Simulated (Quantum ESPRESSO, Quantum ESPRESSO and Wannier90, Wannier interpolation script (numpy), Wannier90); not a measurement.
## Tl: cost and accuracy of the Hall conductivities

Aim: repeat the whole chain for Tl with tighter settings, and see what each step buys.

Program: Quantum ESPRESSO and Wannier90. Level of theory: PBE, plane waves, spinors with spin–orbit coupling; Wannier interpolation. Results are calculated unless marked as measured.

### 1. Starting point

The structure is cubic, space group Im-3m (No. 229). Conventional cell: a = 3.912 Å, b = 3.912 Å, c = 3.912 Å, α = 90.00°, β = 90.00°, γ = 90.00°. Tl has 8 Tl at 3.39 Å nearest.

The cell is taken from the Materials Project. This is not the structure that the element takes at ambient conditions.

### 2. SCF on spinors, Quantum ESPRESSO

Without spin–orbit coupling the spin Hall conductivity of a non-magnetic crystal vanishes, so the run uses two-component states. It also sets the energy scale for the windows of the Wannier step.

scf.in reads:

```
&control
  calculation = 'scf', prefix = 'w', outdir = './tmp', pseudo_dir = './pseudo'
/
&system
  ibrav = 0, nat = 1, ntyp = 1
  ecutwfc = 47
  occupations = 'smearing', smearing = 'fd', degauss = 0.003675
  nbnd = 21
  noncolin = .true., lspinorb = .true.
/
&electrons
  conv_thr = 1e-09, mixing_beta = 0.4, mixing_mode = 'plain', electron_maxstep = 100
/
CELL_PARAMETERS angstrom
 -1.95599517 1.95599517 1.95599517
 1.95599517 -1.95599517 1.95599517
 1.95599517 1.95599517 -1.95599517
ATOMIC_SPECIES
 Tl 1.0 Tl.upf
ATOMIC_POSITIONS crystal
 Tl 0.00000000 0.00000000 0.00000000
K_POINTS automatic
 6 6 6 0 0 0
```

On the command line:

```console
$ OMP_NUM_THREADS=1 mpirun -n 4 pw.x -nk 4 -in scf.in > scf.out
```

The log of the run:

```text
[excerpt: banner, timings and solver notes left out]
Program PWSCF v.7.5 starts
     bravais-lattice index     =            0
     lattice parameter (alat)  =       6.4022  a.u.
     unit-cell volume          =     202.0040 (a.u.)^3
     number of atoms/cell      =            1
     number of atomic types    =            1
     number of electrons       =        13.00
     number of Kohn-Sham states=           21
[...]
Called by electrons:
     Called by c_bands:
     Called by *egterg:
     Called by h_psi:
                                        0.00s GPU  (     137 calls)
     General routines
     Parallel routines
=------------------------------------------------------------------------------=
   JOB DONE.
=------------------------------------------------------------------------------=
=------------------------------------------------------------------------------=
   JOB DONE.
=------------------------------------------------------------------------------=
[key lines of the parts left out:]
!    total energy              =    -121.32495300 Ry
the Fermi energy is     9.8439 ev
convergence has been achieved in   8 iterations
```

Wall time 5.8 s (4 MPI ranks of Intel Xeon at 2.70GHz, shared host); 22 s of CPU time.

Read from the output:

* Fermi energy: 9.844 eV

The run, held to time reversal, converged; its Fermi energy lies at 9.84 eV on this program's zero.

### 3. Non-self-consistent run

This interface needs every point of a uniform mesh, without symmetry, and many empty states for the outer window.

nscf.in reads:

```
&control
  calculation = 'nscf', prefix = 'w', outdir = './tmp', pseudo_dir = './pseudo', verbosity = 'low'
/
&system
  ibrav = 0, nat = 1, ntyp = 1
  ecutwfc = 47
  occupations = 'smearing', smearing = 'fd', degauss = 0.003675
  nbnd = 24
  noncolin = .true., lspinorb = .true.
  nosym = .true., noinv = .true.
/
&electrons
  conv_thr = 1e-09, mixing_beta = 0.4, mixing_mode = 'plain', electron_maxstep = 100, diago_full_acc = .true.
/
CELL_PARAMETERS angstrom
 -1.95599517 1.95599517 1.95599517
 1.95599517 -1.95599517 1.95599517
 1.95599517 1.95599517 -1.95599517
ATOMIC_SPECIES
 Tl 1.0 Tl.upf
ATOMIC_POSITIONS crystal
 Tl 0.00000000 0.00000000 0.00000000
K_POINTS crystal
64
 0.0000000000 0.0000000000 0.0000000000 0.01562500
 0.0000000000 0.0000000000 0.2500000000 0.01562500
 0.0000000000 0.0000000000 0.5000000000 0.01562500
 ... (the rest of the uniform mesh)
```

On the command line:

```console
$ OMP_NUM_THREADS=1 mpirun -n 4 pw.x -nk 4 -in nscf.in > nscf.out
```

The log of the run:

```text
[excerpt: banner, timings and solver notes left out]
[banner, memory and clock lines left out]
     bravais-lattice index     =            0
     lattice parameter (alat)  =       6.4022  a.u.
     unit-cell volume          =     202.0040 (a.u.)^3
     number of atoms/cell      =            1
     number of atomic types    =            1
     number of electrons       =        13.00
     number of Kohn-Sham states=           24
     kinetic-energy cutoff     =      47.0000  Ry
     charge density cutoff     =     188.0000  Ry
[...]
16.6076  16.6076  22.2925  22.2925  22.8448  22.8448  26.3883  26.3883
          k = 1.2990 1.2990 1.2990 (  1136 PWs)   bands (ev):
    -2.5047  -2.5047  -2.5047  -2.5047  -0.4704  -0.4704  -0.2552  -0.2552
    -0.2552  -0.2552   5.9223   5.9223  10.1099  10.1099  11.2526  11.2526
    11.2526  11.2526  28.0092  28.0092  29.2266  29.2266  29.2266  29.2266
     the Fermi energy is     9.9218 ev
     (compare with:     9.8439 eV, computed in scf)
     XML data file, pseudopotentials, collected wavefunctions
                                        0.00s GPU  (     625 calls)
                                        0.00s GPU  (     625 calls)
```

The job ended after 15 s (4 MPI ranks; 59 s of CPU time).

### 4. Overlaps, projections and spin matrices

Overlaps between neighbouring points give spreads and the position operator; the spin matrices serve the spin current.

pw2wan.in reads:

```
&inputpp
  outdir = './tmp', prefix = 'w', seedname = 'w'
  write_mmn = .true., write_amn = .true., write_spn = .true., spn_formatted = .true.
/
```

On the command line:

```console
$ OMP_NUM_THREADS=1 mpirun -n 4 pw2wannier90.x -in pw2wan.in > pw2wannier90.out
```

The log of the run:

```text
[excerpt: banner, timings and solver notes left out]
[banner, memory and clock lines left out]
     Reading nscf_save data
     ./tmp/w.save/
     IMPORTANT: XC functional enforced from input :
     Exchange-correlation= PBE
                           (   1   4   3   4   0   0   0)
     Any further DFT definition will be discarded
     Please, verify this is what you really want
     Reading collected, re-writing distributed wavefunctions
      Spin CASE ( non-collinear )
  Wannier mode is: standalone
  -----------------
  *** Reading nnkp
  -----------------
[...]
0.000000    0.000000    0.000000  1  1  1    1.000000
[... cut ...]
  *** Compute  A projections
  Number of local k points =       64
  AMN calculated
  ---------------
  *** Compute  M
  ---------------
  Number of local k points =       64
  MMN calculated
  ------------------
  *** Compute  Spin
  ------------------
  Number of local k points =       64
  SPIN calculated
  *** Orbital terms are not computed
  *** SHC terms are not computed
  ----------------
  *** Write bands
  ----------------
  *** Plot info is not printed
  *** Parity info is not printed
  ------------
  *** Stop pp
  ------------
     Internal routines:
     Internal routines:
```

Run time: 6.4 s. Hardware: 4 MPI ranks.

### 5. Wannier90

The subspace is chosen for smoothness across the zone with the frozen states kept; with no localisation steps the functions are the projections of the trial orbitals on that subspace.

w.win reads:

```
num_wann = 8
num_bands = 14
exclude_bands = 1-10
dis_win_max = 22.59
dis_froz_max = 11.15
dis_num_iter = 100
dis_conv_tol = 1e-7
dis_mix_ratio = 0.8
num_iter = 0
conv_tol = 1e-6
conv_window = 4
num_print_cycles = 50
guiding_centres = true
spinors = true
spn_formatted = true
write_u_matrices = true
begin projections
f=0.000000,0.000000,0.000000:s;p
end projections
begin unit_cell_cart
ang
 -1.95599517 1.95599517 1.95599517
 1.95599517 -1.95599517 1.95599517
 1.95599517 1.95599517 -1.95599517
end unit_cell_cart
begin atoms_frac
Tl 0.00000000 0.00000000 0.00000000
end atoms_frac
mp_grid = 4 4 4
begin kpoints
 0.0000000000 0.0000000000 0.0000000000
 0.0000000000 0.0000000000 0.2500000000
 0.0000000000 0.0000000000 0.5000000000
 ... (the rest of the uniform mesh)
end kpoints
```

On the command line:

```console
$ OMP_NUM_THREADS=1 mpirun -n 4 wannier90.x w > wannier90.out
```

The log of the run:

```text
[excerpt: banners, tables of k-points and intermediate centres left out]
                                    SYSTEM
                                    ------
                              Lattice Vectors (Ang)
                    a_1    -1.955995   1.955995   1.955995
                    a_2     1.955995  -1.955995   1.955995
                    a_3     1.955995   1.955995  -1.955995
                   Unit Cell Volume:      29.93390  (Ang^3)
                        Reciprocal-Space Vectors (Ang^-1)
                    b_1    -0.000000   1.606135   1.606135
[...]
 All done: wannier90 exiting
```

Numbers from this step:

| Quantity | Value |
| --- | --- |
| gauge-invariant spread | 13.60 Å² |
| diagonal spread | 0.006397 Å² |
| off-diagonal spread | 6.423 Å² |
| total spread | 20.03 Å² |

Interpolated by postw90 (geninterp) along a path through the zone, the model misses the run's bands near the Fermi energy by 128 meV r.m.s. (327 meV at most).

### 6. Interpolation on dense meshes

The spin Berry curvature peaks sharply where spin–orbit coupling splits states near the Fermi energy, so the sum is repeated on finer meshes, and a temperature smooths the occupation step.

A script takes Wannier90's subspace and gauge as they are, with no iterations of its own, and reads the exact spin matrices. Pairs of states closer than 0.02 eV are damped in the spin and orbital sums (the key broadening serves the optics alone). Meshes are rounded to multiples of the Wannier mesh, and the results are averaged over the point group, which imposes its zeros and equalities. 

berry.in reads:

```
seed = w
model = wannier90
reduce_mesh = true
fermi_energy = 9.84392
temperature = 300
threads = 4
electrons = 3
meshes = 36 36 36  76 76 76  112 112 112
outer_window = 0.25 22.59
frozen_window = 0.25 11.15
broadening = 0.2
```

On the command line:

```console
$ python berry.py berry.in
```

The log of the run:

```text
Wannier interpolation of Berry-phase quantities

 bands 14, functions 8, k-points 64 (4 4 4), neighbours 12
 states in the outer window: 8 to 12; frozen: 2 to 4
 subspace: Omega_I = 13.6015 A^2 [...]; least singular value of the projections 5.30e-01; [...]; share on the trial orbitals 0.9857
 total spread 20.0311 A^2
   n      centre (A)                     spread (A^2)
   1    0.0000    0.0000    0.0000     1.8182
   2    0.0000    0.0000    0.0000     1.8182
   3    0.0000    0.0000    0.0000     2.7322
   4    0.0000    0.0000    0.0000     2.7322
   5    0.0000    0.0000    0.0000     2.7326
   6    0.0000    0.0000    0.0000     2.7326
[...]
sums are averaged over 96 operations of the point group (48 with time reversal)
 Fermi level of the model for 3 electrons at 300 K: 10.0467 eV (+203 meV from the typed one)
 model ready after 1 s

 anomalous Hall conductivity at the Fermi level (S/cm)
   mesh            T = 0: yz          zx          xy    |  T: yz          zx          xy       seconds   points summed
   36   36   36          0.0         0.0         0.0  |         0.0         0.0         0.0       3.6     46656
   76   76   76          0.0         0.0         0.0  |         0.0         0.0         0.0       1.3     14080
  112  112  112          0.0         0.0         0.0  |         0.0         0.0         0.0       3.5     39936
 mesh 36 36 36: spin Hall z:xy x:yz y:zx    -441.9    -441.9    -441.9; orbital    1259.4    1259.4    1259.4; Nernst   0.000   0.000   0.000
 mesh 76 76 76: spin Hall z:xy x:yz y:zx    -442.2    -442.2    -442.2; orbital    1260.1    1260.1    1260.1; Nernst   0.000   0.000   0.000
 mesh 112 112 112: spin Hall z:xy x:yz y:zx    -442.2    -442.2    -442.2; orbital    1260.0    1260.0    1260.0; Nernst   0.000   0.000   0.000
 largest part removed by the averaging on the shifted mesh 36 36 36 (noise of model and mesh): ahc 0, shc 1, ohc 2

 at the Fermi level, T = 300 K: states below 3.000, density of states 0.428 /eV a cell
[...]
plasma energies xx yy zz (eV):    8.082    8.082    8.082
[...]
spin Hall conductivity ((hbar/e) S/cm); rows current, columns field
   x         0.0        0.0        0.0
             0.0        0.0     -442.2
             0.0      442.2        0.0
   y         0.0        0.0      442.2
             0.0        0.0        0.0
          -442.2        0.0        0.0
   z         0.0     -442.2        0.0
           442.2        0.0        0.0
             0.0        0.0        0.0
 orbital (atom-centred) Hall conductivity ((hbar/e) S/cm); rows current, columns field
   x         0.0        0.0        0.0
             0.0        0.0     1260.0
             0.0    -1260.0        0.0
   y         0.0        0.0    -1260.0
             0.0        0.0        0.0
          1260.0        0.0        0.0
   z         0.0     1260.0        0.0
         -1260.0        0.0        0.0
             0.0        0.0        0.0
[...]
done after 9 s
```

The job ended after 10 s (4 threads; peak memory 0.09 GiB).

The model misses the run's bands near the Fermi energy by more than 50 meV r.m.s. or 400 meV, so its sums are not taken as properties.

Read from the output:

* least singular value of the projections: 0.5303
* miss along the path near the Fermi energy, r.m.s.: 0.1283 eV
* miss along the path near the Fermi energy, largest: 0.3273 eV

### 7. SCF on spinors, Quantum ESPRESSO

The chain is run anew with the cutoff, the self-consistent mesh, the Wannier mesh and the top of the frozen window raised together, so their effects aren't told apart.

Changes to scf.in since step 2:

```diff
@@ -5,3 +5,3 @@
   ibrav = 0, nat = 1, ntyp = 1
-  ecutwfc = 47
+  ecutwfc = 53
   occupations = 'smearing', smearing = 'fd', degauss = 0.003675
@@ -22,2 +22,2 @@
 K_POINTS automatic
- 6 6 6 0 0 0
+ 8 8 8 0 0 0
```

On the command line:

```console
$ OMP_NUM_THREADS=1 mpirun -n 4 pw.x -nk 4 -in scf.in > scf.out
```

The log of the run:

```text
[excerpt: banner, timings and solver notes left out]
[banner, memory and clock lines left out]
     bravais-lattice index     =            0
     lattice parameter (alat)  =       6.4022  a.u.
     unit-cell volume          =     202.0040 (a.u.)^3
     number of atoms/cell      =            1
     number of atomic types    =            1
     number of electrons       =        13.00
     number of Kohn-Sham states=           21
[...]
The total energy is F=E-TS. E is the sum of the following terms:
     one-electron contribution =     -21.06981019 Ry
     hartree contribution      =      21.08803282 Ry
     xc contribution           =     -38.14812762 Ry
     ewald contribution        =     -83.19552751 Ry
     convergence has been achieved in   8 iterations
     XML data file, charge density, pseudopotentials, collected wavefunctions
                                        0.00s GPU  (     281 calls)
                                        0.00s GPU  (     281 calls)
[key lines of the parts left out:]
!    total energy              =    -121.32627641 Ry
the Fermi energy is    10.0009 ev
```

Run time: 10 s. Hardware: 4 MPI ranks.

Numbers from this step:

- Fermi energy: 10.00 eV

The run, held to time reversal, converged; its Fermi energy lies at 10.00 eV on this program's zero.

Against the run before, the free energy moves by -18 meV an atom.

### 8. Wannier90

Wannier90 is run for this member, with no localisation steps.

Changes to w.win since step 5:

```diff
@@ -4,3 +4,3 @@
 dis_win_max = 22.59
-dis_froz_max = 11.15
+dis_froz_max = 12.59
 dis_num_iter = 100
@@ -28,7 +28,7 @@
 end atoms_frac
-mp_grid = 4 4 4
+mp_grid = 5 5 5
 begin kpoints
  0.0000000000 0.0000000000 0.0000000000
- 0.0000000000 0.0000000000 0.2500000000
- 0.0000000000 0.0000000000 0.5000000000
+ 0.0000000000 0.0000000000 0.2000000000
+ 0.0000000000 0.0000000000 0.4000000000
  ... (the rest of the uniform mesh)
```

On the command line:

```console
$ OMP_NUM_THREADS=1 mpirun -n 4 wannier90.x w > wannier90.out
```

The log of the run:

```text
[excerpt: banners, tables of k-points and intermediate centres left out]
                                    SYSTEM
                                    ------
                              Lattice Vectors (Ang)
                    a_1    -1.955995   1.955995   1.955995
                    a_2     1.955995  -1.955995   1.955995
                    a_3     1.955995   1.955995  -1.955995
                   Unit Cell Volume:      29.93390  (Ang^3)
                        Reciprocal-Space Vectors (Ang^-1)
                    b_1    -0.000000   1.606135   1.606135
[...]
 All done: wannier90 exiting
```

Read from the output:

| Quantity | Value |
| --- | --- |
| gauge-invariant spread | 15.30 Å² |
| diagonal spread | 0.004905 Å² |
| off-diagonal spread | 6.934 Å² |
| total spread | 22.24 Å² |

Interpolated by postw90 (geninterp) along a path through the zone, the model misses the run's bands near the Fermi energy by 215 meV r.m.s. (447 meV at most).

(Continued in part 2 of 2.)

[Logs and program files are shortened in this print: banners, set-up blocks, solver, clock and traceback lines can be left out without a mark of their own.]

[Logs are printed without paths, hosts, clocks, repeated set-up lines and the standing remarks that a program may print on its own settings, such as how far it seeks lower states.]

[Hosts, paths, dates, database ids (printed as entryN), source tags and the programs' standing remarks are cut or masked in the printed files.]

[Where a cell is said to come from a database of computed structures, the database is the Materials Project.]

[Lattice constants of own cells that a recipe calls measured were typed without a cited source.]
